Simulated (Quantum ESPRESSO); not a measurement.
## CaCo2P2: which magnetic order is lowest

Wanted: the moments of CaCo2P2 and the energy of each order that was tried.

Program: Quantum ESPRESSO 7.5. Level of theory: PBEsol; plane waves with GBRV 1.5 PBEsol potentials, no spin-orbit coupling. Results are calculated unless marked as measured.

**Measured values to reproduce.**

For CaCo2P2, ThCr2Si2-type (literature value), “Physical Properties of Metallic Antiferromagnetic CaCo1.86As2 Single Crystals” (2014, arxiv:1402.6725) quotes earlier work: moment (ordered moment per Co, in ab plane) 0.32 ± 0.02 μB [Literature value cited for comparison].

Most raw output is cut from this account.

## (1) The structure

It takes space group I4/mmm (No. 139, tetragonal). Conventional cell: a = 3.846 Å, b = 3.846 Å, c = 9.520 Å, α = 90.00°, β = 90.00°, γ = 90.00°. Nearest to Ca lie 10 P at 3.00 to 3.48 Å and 8 Co at 3.06 Å. Nearest to Co lie 4 P at 2.22 Å and 4 Co at 2.72 Å and 4 Ca at 3.06 Å. P has 4 Co at 2.22 Å and 5 P at 2.56 to 3.50 Å and 5 Ca at 3.00 to 3.48 Å nearest. Farther neighbours are not listed.

Coordinates:

```cif
data_structure
_symmetry_space_group_name_H-M 'I4/mmm'
_symmetry_Int_Tables_number 139
_cell_length_a 3.8455
_cell_length_b 3.8455
_cell_length_c 9.5199
_cell_angle_alpha 90.000
_cell_angle_beta 90.000
_cell_angle_gamma 90.000
_cell_volume 140.78
loop_
_atom_site_label
_atom_site_type_symbol
_atom_site_symmetry_multiplicity
_atom_site_Wyckoff_symbol
_atom_site_fract_x
_atom_site_fract_y
_atom_site_fract_z
_atom_site_occupancy
Ca1 Ca 2 a 0.00000 0.00000 0.00000 1
Co1 Co 4 d 0.50000 0.00000 0.25000 1
P1 P 4 e 0.50000 0.50000 0.13433 1
```

The cell comes from Materials Project 2023-11-01, a database of computed structures, and need not be the stable phase.

## (2) Start 1: ferro ++

The signs are those of the starting moments on the seeded atoms, the atoms that are given a moment.

File pw.in:

```
&CONTROL
  calculation = 'scf'
  prefix = 'pwscf'
  outdir = './tmp'
  pseudo_dir = './pseudo'
  disk_io = 'nowf'
/
&SYSTEM
  ibrav = 0
  celldm(1) = 8
  nat = 5
  ntyp = 3
  ecutwfc = 40
  ecutrho = 280
  nbnd = 39
  occupations = 'smearing'
  smearing = 'fd'
  degauss = 0.00734986
  nspin = 2
  starting_magnetization(1) = 0
  starting_magnetization(2) = 0.1176
  starting_magnetization(3) = 0
/
&ELECTRONS
  conv_thr = 1d-08
  electron_maxstep = 150
  mixing_beta = 0.3
/
ATOMIC_SPECIES
Ca     40.0780 ca_pbesol_v1.uspp.F.UPF
Co     58.9332 co_pbesol_v1.2.uspp.F.UPF
P      30.9738 p_pbesol_v1.5.uspp.F.UPF
CELL_PARAMETERS alat
  -0.4541865178583    0.4541865178583    1.1243732736236
   0.4541865178583   -0.4541865178583    1.1243732736236
   0.4541865178583    0.4541865178583   -1.1243732736236
ATOMIC_POSITIONS crystal
Ca      0.0000000000    0.0000000000    0.0000000000
Co      0.2500000000    0.7500000000    0.5000000000
Co      0.7500000000    0.2500000000    0.5000000000
P       0.6343299000    0.6343299000    0.0000000000
P       0.3656701000    0.3656701000    0.0000000000
K_POINTS automatic
14 14 14 0 0 0
```

Command:

```
> OMP_NUM_THREADS=1 mpirun -n 4 pw.x -nk 4 -in pw.in > pw.out
```

The job ended after 21 min (4 MPI ranks of Intel Xeon at 2.50GHz (Skylake/Cascade Lake), shared host; peak memory 1.1 GiB).

Spin moment in the atom's sphere by atom:

| atom | spin moment in the atom's sphere (μB) |
| --- | --- |
| Ca1 | 0.006 |
| Co2 | 0.538 |
| Co3 | 0.538 |
| P4 | 0.003 |
| P5 | 0.003 |

Numbers from this step:

```
smearing term TS       : 0.1007 eV
magnetization          : 1.096 μB
absolute magnetization : 1.208 μB
final state            : ferromagnetic
```

## (3) Run 2 (antiferro +−)

Changes to pw.in since step 2:

```diff
@@ -11,6 +11,6 @@
   nat = 5
-  ntyp = 3
+  ntyp = 4
   ecutwfc = 40
   ecutrho = 280
-  nbnd = 39
+  nbnd = 37
   occupations = 'smearing'
@@ -21,3 +21,4 @@
   starting_magnetization(2) = 0.1176
-  starting_magnetization(3) = 0
+  starting_magnetization(3) = -0.1176
+  starting_magnetization(4) = 0
 /
@@ -30,3 +31,4 @@
 Ca     40.0780 ca_pbesol_v1.uspp.F.UPF
-Co     58.9332 co_pbesol_v1.2.uspp.F.UPF
+Co1    58.9332 co_pbesol_v1.2.uspp.F.UPF
+Co2    58.9332 co_pbesol_v1.2.uspp.F.UPF
 P      30.9738 p_pbesol_v1.5.uspp.F.UPF
@@ -38,4 +40,4 @@
 Ca      0.0000000000    0.0000000000    0.0000000000
-Co      0.2500000000    0.7500000000    0.5000000000
-Co      0.7500000000    0.2500000000    0.5000000000
+Co1     0.2500000000    0.7500000000    0.5000000000
+Co2     0.7500000000    0.2500000000    0.5000000000
 P       0.6343299000    0.6343299000    0.0000000000
```

Wall time 19 min (4 MPI ranks); peak memory 1.1 GiB.

Spin moment in the atom's sphere by atom:

| atom | spin moment in the atom's sphere (μB) |
| --- | --- |
| Ca1 | 0.0000 |
| Co2 | 0.0004 |
| Co3 | 0.0004 |
| P4 | 0.0000 |
| P5 | 0.0000 |

Read from the output:

```
smearing term TS       : 0.1564 eV
magnetization          : 0 μB
absolute magnetization : 0 μB
final state            : non-magnetic
```

## (4) Ranking

An order is kept where moments of 0.15 μB or more survive with the typed signs; meshes match where a doubled cell samples the same k points as the first cell.

Orders:

| start | final state | typed order kept | energy over the lowest (meV a seeded atom) | largest site moment (μB) | net moment (μB a cell of the first run) | mesh matched | CPU time (s) |
| --- | --- | --- | --- | --- | --- | --- | --- |
| ferro ++ | ferromagnetic | yes | 0 | 0.5378 | 1.096 | yes | 4819 |
| antiferro +- | non-magnetic | no | 13.17 | 0 | 8.79e-4 | yes | 4597 |

## (5) What came out

```yaml
lowest_state_found: ferromagnetic (from ferro ++)
largest_site_moment: 0.538 μB
state_without_moments: 13.2 meV a seeded atom higher
```

**Reading.** At this level spin polarisation gains little. 1 start lost its moments. Only these 2 starts were compared; other wavevectors, canted and longer-period orders were not. A computed site moment is spin alone and hangs on the region that is counted: the program's spheres do not touch and miss the tail of the moment. Measured moments hold any orbital part as well, and belong to the order of the sample, which need not be the order of this run. Energies are free energies at an electronic temperature of 1160 K, which lowers moments and differences where the moments are itinerant.

Calculation against experiment:

| quantity | measured | in the sphere |
| --- | --- | --- |
| moment (Co) (μB) | 0.32 | 0.54 (+68.1 %) |

Measured values from arxiv:1402.6725 (2014).

Verdict: The moment is off by +68.1 %. No cell relaxation is part of this session.

[Logs and program files are shortened in this print: banners, set-up blocks, solver, clock and traceback lines can be left out without a mark of their own.]

[Logs are printed without paths, hosts, clocks, repeated set-up lines and the standing remarks that a program may print on its own settings, such as how far it seeks lower states.]

[Hosts, paths, dates, database ids (printed as entryN), source tags and the programs' standing remarks are cut or masked in the printed files.]

[Where a cell is said to come from a database of computed structures, the database is the Materials Project.]
